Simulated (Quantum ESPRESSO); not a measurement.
# Angle-resolved view of the (001) face of In (6-atom slab), part 3 of 6

Wanted: the bands by layer, the work function or ionisation potential, and valence spectra of the (001) face of In (6-atom slab). Spin–orbit coupling is left out of the bands unless a step names it.

Quantum ESPRESSO 7.5; DFT, PBEsol, plane waves, ultrasoft GBRV pseudopotentials, scalar-relativistic.

So far. Step 2 (The crystal that the slab is cut from): The run ends at a pressure of -2.14 GPa.

### Step 4. Self-consistent run

The self-consistent run comes first.

Contents of scf.in:

```
&control
  calculation = 'scf'
  prefix = 'pes'
  outdir = './tmp'
  pseudo_dir = './pp'
  tprnfor = .true.
/
&system
  ibrav = 0
  nat = 6
  ntyp = 1
  ecutwfc = 40.0
  ecutrho = 200.0
  occupations = 'smearing'
  nbnd = 49
  smearing = 'fd'
  degauss = 0.00367
/
&electrons
  conv_thr = 3.6e-08
  mixing_beta = 0.3
  electron_maxstep = 120
  mixing_mode = 'local-TF'
/
ATOMIC_SPECIES
In 114.8180 in_pbesol_v1.4.uspp.F.UPF
CELL_PARAMETERS angstrom
 3.250939850 0.000000000 0.000000000
 0.000000000 3.250939850 0.000000000
 0.000000000 0.000000000 28.368497640
ATOMIC_POSITIONS crystal
In 1.000000000 1.000000000 0.707221820
In 0.500000000 0.500000000 0.625563470
In 1.000000000 1.000000000 0.543599420
In 0.500000000 0.500000000 0.456400580
In 1.000000000 1.000000000 0.374436530
In 0.500000000 0.500000000 0.292778180
K_POINTS automatic
12 12 1 0 0 0
```

Command:

```sh
> OMP_NUM_THREADS=1 mpirun -n 4 pw.x -nk 4 -in scf.in > scf.out
```

The log of the run:

```text
[banner, memory and clock lines left out]
Program PWSCF v.7.5 starts

          URL

     Message from routine setup:
     using ibrav=0 with symmetry is DISCOURAGED, use correct ibrav instead

     G-vector sticks info

     bravais-lattice index     =            0
     lattice parameter (alat)  =       6.1434  a.u.
     unit-cell volume          =    2023.2559 (a.u.)^3
     number of atoms/cell      =            6
     number of atomic types    =            1
     number of electrons       =        78.00
     number of Kohn-Sham states=           49
     kinetic-energy cutoff     =      40.0000  Ry
     charge density cutoff     =     200.0000  Ry
     scf convergence threshold =      3.6E-08
     mixing beta               =       0.3000
     number of iterations used =            8  local-TF  mixing
     Exchange-correlation= SLA  PW   PSX  PSC
                           (   1   4  10   8   0   0   0)

     celldm(1)=   6.143386  celldm(2)=   0.000000  celldm(3)=   0.000000
     celldm(4)=   0.000000  celldm(5)=   0.000000  celldm(6)=   0.000000

     crystal axes: (cart. coord. in units of alat)
               a(1) = (   1.000000   0.000000   0.000000 )
               a(2) = (   0.000000   1.000000   0.000000 )
               a(3) = (   0.000000   0.000000   8.726245 )

     reciprocal axes: (cart. coord. in units 2 pi/alat)
               b(1) = (  1.000000  0.000000  0.000000 )
               b(2) = (  0.000000  1.000000  0.000000 )
               b(3) = (  0.000000  0.000000  0.114597 )

     PseudoPot. # 1 for In read from file:
     ./pp/in_pbesol_v1.4.uspp.F.UPF
     Pseudo is Ultrasoft + core correction, Zval = 13.0
     Generated by new atomic code, or converted to UPF format
     Using radial grid of  889 points,  6 beta functions with:
                l(1) =   0
                l(2) =   0
                l(3) =   1
                l(4) =   1
                l(5) =   2
                l(6) =   2
     Q(r) pseudized with  6 coefficients,  rinner =    1.400   1.400   1.400
                                                       1.400   1.400

     atomic species   valence    mass     pseudopotential
     In               13.00   114.81800     In( 1.00)

     16 Sym. Ops., with inversion, found ( 8 have fractional translation)

   Cartesian axes

     site n.     atom                  positions (alat units)
         1        In     tau(   1) = (   1.0000000   1.0000000   6.1713909  )
         2        In     tau(   2) = (   0.5000000   0.5000000   5.4588201  )
         3        In     tau(   3) = (   1.0000000   1.0000000   4.7435817  )
         4        In     tau(   4) = (   0.5000000   0.5000000   3.9826633  )
         5        In     tau(   5) = (   1.0000000   1.0000000   3.2674249  )
         6        In     tau(   6) = (   0.5000000   0.5000000   2.5548541  )

     number of k points=    28  Fermi-Dirac smearing, width (Ry)=  0.0037
                       cart. coord. in units 2pi/alat
        k(    1) = (   0.0000000   0.0000000   0.0000000), wk =   0.0138889
        k(    2) = (   0.0000000   0.0833333   0.0000000), wk =   0.0555556
        k(    3) = (   0.0000000   0.1666667   0.0000000), wk =   0.0555556
        k(    4) = (   0.0000000   0.2500000   0.0000000), wk =   0.0555556
        k(    5) = (   0.0000000   0.3333333   0.0000000), wk =   0.0555556
        k(    6) = (   0.0000000   0.4166667   0.0000000), wk =   0.0555556
        k(    7) = (   0.0000000  -0.5000000   0.0000000), wk =   0.0277778
        k(    8) = (   0.0833333   0.0833333   0.0000000), wk =   0.0555556
        k(    9) = (   0.0833333   0.1666667   0.0000000), wk =   0.1111111
        k(   10) = (   0.0833333   0.2500000   0.0000000), wk =   0.1111111
        k(   11) = (   0.0833333   0.3333333   0.0000000), wk =   0.1111111
        k(   12) = (   0.0833333   0.4166667   0.0000000), wk =   0.1111111
        k(   13) = (   0.0833333  -0.5000000   0.0000000), wk =   0.0555556
        k(   14) = (   0.1666667   0.1666667   0.0000000), wk =   0.0555556
        k(   15) = (   0.1666667   0.2500000   0.0000000), wk =   0.1111111
        k(   16) = (   0.1666667   0.3333333   0.0000000), wk =   0.1111111
[...]
k(   21) = (   0.2500000   0.4166667   0.0000000), wk =   0.1111111
        k(   22) = (   0.2500000  -0.5000000   0.0000000), wk =   0.0555556
        k(   23) = (   0.3333333   0.3333333   0.0000000), wk =   0.0555556
        k(   24) = (   0.3333333   0.4166667   0.0000000), wk =   0.1111111
        k(   25) = (   0.3333333  -0.5000000   0.0000000), wk =   0.0555556
        k(   26) = (   0.4166667   0.4166667   0.0000000), wk =   0.0555556
        k(   27) = (   0.4166667  -0.5000000   0.0000000), wk =   0.0555556
        k(   28) = (  -0.5000000  -0.5000000   0.0000000), wk =   0.0138889

     Dense  grid:    96641 G-vectors     FFT dimensions: (  30,  30, 243)

     Smooth grid:    69255 G-vectors     FFT dimensions: (  30,  30, 216)

     Initial potential from superposition of free atoms

     starting charge      69.0000, renormalised to      78.0000

     negative rho (up, down):  6.205E-04 0.000E+00
     Starting wfcs are   54 randomized atomic wfcs

     per-process dynamical memory:   111.8 Mb

     Self-consistent Calculation

     iteration #  1     ecut=    40.00 Ry     beta= 0.30
     Davidson diagonalization with overlap
     ethr =  1.00E-02,  avg # of iterations =  7.3

     negative rho (up, down):  2.585E-02 0.000E+00

     total energy              =    -801.89121637 Ry
     estimated scf accuracy    <      42.61298392 Ry

     iteration #  2     ecut=    40.00 Ry     beta= 0.30
     Davidson diagonalization with overlap
     ethr =  1.00E-02,  avg # of iterations =  1.8

     negative rho (up, down):  4.959E-02 0.000E+00

     total energy              =    -798.61636998 Ry
     estimated scf accuracy    <      12.67903912 Ry

     iteration #  3     ecut=    40.00 Ry     beta= 0.30
     Davidson diagonalization with overlap
     ethr =  1.00E-02,  avg # of iterations =  2.0

     negative rho (up, down):  3.805E-02 0.000E+00

     total energy              =    -798.80989337 Ry
     estimated scf accuracy    <       1.71063153 Ry

     iteration #  4     ecut=    40.00 Ry     beta= 0.30
     Davidson diagonalization with overlap
     ethr =  2.19E-03,  avg # of iterations =  3.2

     negative rho (up, down):  1.054E-02 0.000E+00

     total energy              =    -799.06481717 Ry
     estimated scf accuracy    <       0.13929863 Ry

     iteration #  5     ecut=    40.00 Ry     beta= 0.30
     Davidson diagonalization with overlap
[...]
Davidson diagonalization with overlap
     ethr =  1.30E-06,  avg # of iterations =  5.2

     negative rho (up, down):  6.768E-04 0.000E+00

     total energy              =    -799.06103404 Ry
     estimated scf accuracy    <       0.00019739 Ry

     iteration # 12     ecut=    40.00 Ry     beta= 0.30
     Davidson diagonalization with overlap
     ethr =  2.53E-07,  avg # of iterations =  5.5

     negative rho (up, down):  9.008E-04 0.000E+00

     total energy              =    -799.06105040 Ry
     estimated scf accuracy    <       0.00001505 Ry

     iteration # 13     ecut=    40.00 Ry     beta= 0.30
     Davidson diagonalization with overlap
     ethr =  1.93E-08,  avg # of iterations =  2.1

     negative rho (up, down):  5.097E-04 0.000E+00

     total energy              =    -799.06105267 Ry
     estimated scf accuracy    <       0.00000797 Ry

     iteration # 14     ecut=    40.00 Ry     beta= 0.30
     Davidson diagonalization with overlap
     ethr =  1.02E-08,  avg # of iterations =  3.8

     negative rho (up, down):  4.486E-04 0.000E+00

     total energy              =    -799.06105263 Ry
     estimated scf accuracy    <       0.00000492 Ry

     iteration # 15     ecut=    40.00 Ry     beta= 0.30
     Davidson diagonalization with overlap
     ethr =  6.31E-09,  avg # of iterations =  2.0

     negative rho (up, down):  3.691E-04 0.000E+00

     total energy              =    -799.06105208 Ry
     estimated scf accuracy    <       0.00000057 Ry

     iteration # 16     ecut=    40.00 Ry     beta= 0.30
     Davidson diagonalization with overlap
     ethr =  7.33E-10,  avg # of iterations =  2.2

     negative rho (up, down):  1.555E-04 0.000E+00

     total energy              =    -799.06105142 Ry
     estimated scf accuracy    <       0.00000019 Ry

     iteration # 17     ecut=    40.00 Ry     beta= 0.30
     Davidson diagonalization with overlap
     ethr =  2.41E-10,  avg # of iterations =  3.7

     negative rho (up, down):  1.119E-04 0.000E+00

     End of self-consistent calculation

          k = 0.0000 0.0000 0.0000 (  8651 PWs)   bands (ev):

   -11.4385 -11.4084 -11.3370 -11.3241 -11.2918 -11.2825 -11.2328 -11.2204
   -11.1831 -11.1598 -11.1598 -11.1228 -11.1144 -11.1144 -11.0454 -11.0260
   -11.0068 -11.0068 -10.9656 -10.9468 -10.9279 -10.9279 -10.8963 -10.8678
   -10.8325 -10.8325 -10.8258 -10.8210 -10.7953 -10.7953  -6.3071  -5.8947
    -4.8759  -3.7599  -2.0919  -0.3407   1.5229   3.7069   5.8346   6.9684
     7.1579   7.9860   7.9860   8.3235   8.4675   8.4895   8.4895  10.2379
    10.5315

          k = 0.0000 0.0833 0.0000 (  8641 PWs)   bands (ev):

   -11.4202 -11.3913 -11.3223 -11.3101 -11.2790 -11.2701 -11.2208 -11.2063
   -11.1762 -11.1621 -11.1541 -11.1359 -11.1139 -11.0983 -11.0454 -11.0221
   -11.0216 -11.0081 -10.9751 -10.9447 -10.9393 -10.9389 -10.8893 -10.8850
   -10.8495 -10.8353 -10.8299 -10.8211 -10.8149 -10.7952  -6.1992  -5.7849
    -4.7654  -3.6493  -1.9859  -0.2498   1.6443   3.7775   5.8468   6.8365
     7.0463   7.1416   7.4418   8.1137   8.1174   8.4400   8.6128   8.7549
     9.3367

          k = 0.0000 0.1667 0.0000 (  8621 PWs)   bands (ev):

   -11.3776 -11.3516 -11.2895 -11.2619 -11.2539 -11.2302 -11.2036 -11.1771
   -11.1720 -11.1572 -11.1501 -11.1386 -11.1138 -11.0627 -11.0524 -11.0485
   -11.0089 -11.0069 -10.9918 -10.9618 -10.9598 -10.9400 -10.9173 -10.8930
   -10.8879 -10.8674 -10.8501 -10.8432 -10.8116 -10.8012  -5.8734  -5.4543
[...]
9.0161

          k = 0.0000 0.2500 0.0000 (  8632 PWs)   bands (ev):

[...]
9.3908

          k = 0.0000 0.3333 0.0000 (  8624 PWs)   bands (ev):

[...]
9.9120

          k = 0.0000 0.4167 0.0000 (  8652 PWs)   bands (ev):

[...]
9.6951

          k = 0.0000-0.5000 0.0000 (  8628 PWs)   bands (ev):

[...]
10.5119

          k = 0.0833 0.0833 0.0000 (  8609 PWs)   bands (ev):

[...]
8.9610

          k = 0.0833 0.1667 0.0000 (  8599 PWs)   bands (ev):

[...]
8.9124

          k = 0.0833 0.2500 0.0000 (  8634 PWs)   bands (ev):

[...]
8.5445

          k = 0.0833 0.3333 0.0000 (  8664 PWs)   bands (ev):

[...]
8.8535

          k = 0.0833 0.4167 0.0000 (  8662 PWs)   bands (ev):

[...]
9.6167

          k = 0.0833-0.5000 0.0000 (  8658 PWs)   bands (ev):

[...]
10.5546

          k = 0.1667 0.1667 0.0000 (  8613 PWs)   bands (ev):

[...]
8.0303

          k = 0.1667 0.2500 0.0000 (  8633 PWs)   bands (ev):

[...]
8.4438

          k = 0.1667 0.3333 0.0000 (  8640 PWs)   bands (ev):

[...]
8.7424

          k = 0.1667 0.4167 0.0000 (  8631 PWs)   bands (ev):

[...]
k = 0.1667-0.5000 0.0000 (  8618 PWs)   bands (ev):

[...]
k = 0.2500 0.2500 0.0000 (  8629 PWs)   bands (ev):

[...]
k = 0.2500 0.3333 0.0000 (  8638 PWs)   bands (ev):

[...]
k = 0.2500 0.4167 0.0000 (  8652 PWs)   bands (ev):

[...]
8.0039

          k = 0.2500-0.5000 0.0000 (  8638 PWs)   bands (ev):

[...]
7.6256

          k = 0.3333 0.3333 0.0000 (  8661 PWs)   bands (ev):

[...]
7.1413

          k = 0.3333 0.4167 0.0000 (  8656 PWs)   bands (ev):

[...]
6.9782

          k = 0.3333-0.5000 0.0000 (  8646 PWs)   bands (ev):

[...]
7.0090

          k = 0.4167 0.4167 0.0000 (  8682 PWs)   bands (ev):

[...]
6.6318

          k = 0.4167-0.5000 0.0000 (  8688 PWs)   bands (ev):

[...]
0.7165   0.7165   1.4161   1.4161   2.8329   2.8329   2.9685   2.9685
     3.0877   3.0877   4.3800   4.3800   4.9252   4.9252   6.0343   6.0343
     6.2872

          k =-0.5000-0.5000 0.0000 (  8688 PWs)   bands (ev):

   -11.4089 -11.4089 -11.3400 -11.3400 -11.3256 -11.3256 -11.2788 -11.2788
   -11.1882 -11.1882 -11.1754 -11.1754 -11.0465 -11.0465 -10.9264 -10.9264
   -10.8886 -10.8886 -10.8724 -10.8724 -10.8459 -10.8459 -10.8197 -10.8197
   -10.7586 -10.7586 -10.7539 -10.7539 -10.7122 -10.7122   1.3421   1.3421
     1.6675   1.6675   1.8412   1.8412   1.8569   1.8569   2.2021   2.2021
     2.9238   2.9238   4.0407   4.0407   5.3223   5.3223   5.5320   5.5320
     6.2234

     the Fermi energy is     3.4235 ev

!    total energy              =    -799.06105136 Ry
     estimated scf accuracy    <       0.00000003 Ry
     smearing contrib. (-TS)   =      -0.00143195 Ry
     internal energy E=F+TS    =    -799.05961941 Ry

     The total energy is F=E-TS. E is the sum of the following terms:
     one-electron contribution =   -4847.81858922 Ry
     hartree contribution      =    2470.10135296 Ry
     xc contribution           =    -224.21811177 Ry
     ewald contribution        =    1802.87572862 Ry

     convergence has been achieved in  17 iterations

     negative rho (up, down):  1.119E-04 0.000E+00

     Forces acting on atoms (cartesian axes, Ry/au):

     atom    1 type  1   force =     0.00000000    0.00000000    0.00086083
     atom    2 type  1   force =     0.00000000    0.00000000   -0.00190923
     atom    3 type  1   force =     0.00000000    0.00000000   -0.00444584
     atom    4 type  1   force =     0.00000000    0.00000000    0.00444584
     atom    5 type  1   force =     0.00000000    0.00000000    0.00190923
     atom    6 type  1   force =     0.00000000    0.00000000   -0.00086083

     Total force =     0.006950     Total SCF correction =     0.000799
     SCF correction compared to forces is large: reduce conv_thr to get better values

     XML data file, charge density, pseudopotentials, collected wavefunctions

                                        0.00s GPU  (     605 calls)
```

Wall time 46 s (4 MPI ranks of AMD EPYC 9R45, shared host); 3 min of CPU time.

Numbers from this step:

```yaml
free_energy: -10871.7795 eV
fermi_energy: 3.423 eV
```

### Step 5. Planar potential and vacuum level

pp.x writes the bare plus Hartree potential and average.x takes its planar mean, whose flat part in the vacuum is the vacuum level.

Contents of pp.in:

```
&inputpp
  prefix = 'pes'
  outdir = './tmp'
  filplot = 'v.dat'
  plot_num = 11
/
```

Contents of average.in:

```
1
v.dat
1.0
400
3
3.779
```

Command:

```sh
> OMP_NUM_THREADS=1 pp.x -in pp.in > pp.out
> OMP_NUM_THREADS=1 average.x < average.in > average.out
```

The log of the run:

```text
[banner, memory and clock lines left out]
Program POST-PROC v.7.5 starts

          URL

     ./tmp/pes.save/

     IMPORTANT: XC functional enforced from input :
     Exchange-correlation= PBESOL
                           (   1   4  10   8   0   0   0)
     Any further DFT definition will be discarded
     Please, verify this is what you really want

     G-vector sticks info

     negative rho (up, down):  1.119E-04 0.000E+00

     Calling punch_plot, plot_num =  11
     Writing data to file  v.dat
     Message from routine chdens:
     namelist plot not found or invalid, exiting
```

Elapsed: 2.1 s, on 1 MPI rank.

Numbers from this step:

```
work function, upper face : 3.940 eV
work function, lower face : 3.940 eV
```

The planar mean, electrostatic potential oscillates, so the rows of the table below give means over windows of 2.38 Å about each position, cut where the curve ends. Its maxima inside the range that stand out by 2 % of the span (Å: eV): 9.4: -0.594, 11.8: -0.468, 14.2: 0.377, 16.6: -0.468, 18.9: -0.594. Its minima: 8.3: -13.8, 10.6: -13.8, 13.0: -13.9, 15.4: -13.9, 17.7: -13.8, 20.1: -13.8.

From the Fermi level. Table of planar mean, electrostatic potential by z; means over each step:

| z (Å) | planar mean, electrostatic potential (eV) |
| --- | --- |
| 1.19 | 3.94 |
| 3.57 | 3.94 |
| 5.95 | 3.55 |
| 8.33 | -6.73 |
| 10.71 | -7.00 |
| 13.09 | -6.84 |
| 15.47 | -6.91 |
| 17.85 | -7.02 |
| 20.23 | -6.50 |
| 22.61 | 3.70 |
| 24.99 | 3.94 |
| 27.37 | 3.94 |

[end of part 3 of 6]

[Logs are printed without paths, hosts, clocks, repeated set-up lines and the standing remarks that a program may print on its own settings, such as how far it seeks lower states.]

[Hosts, paths, dates, database ids (printed as entryN), source tags and the programs' standing remarks are cut or masked in the printed files.]

[Maps of the electrostatic potential energy from the unnamed code leave out the sawtooth potential of an applied field or a dipole correction, so their vacuum need not be flat; work functions include it.]
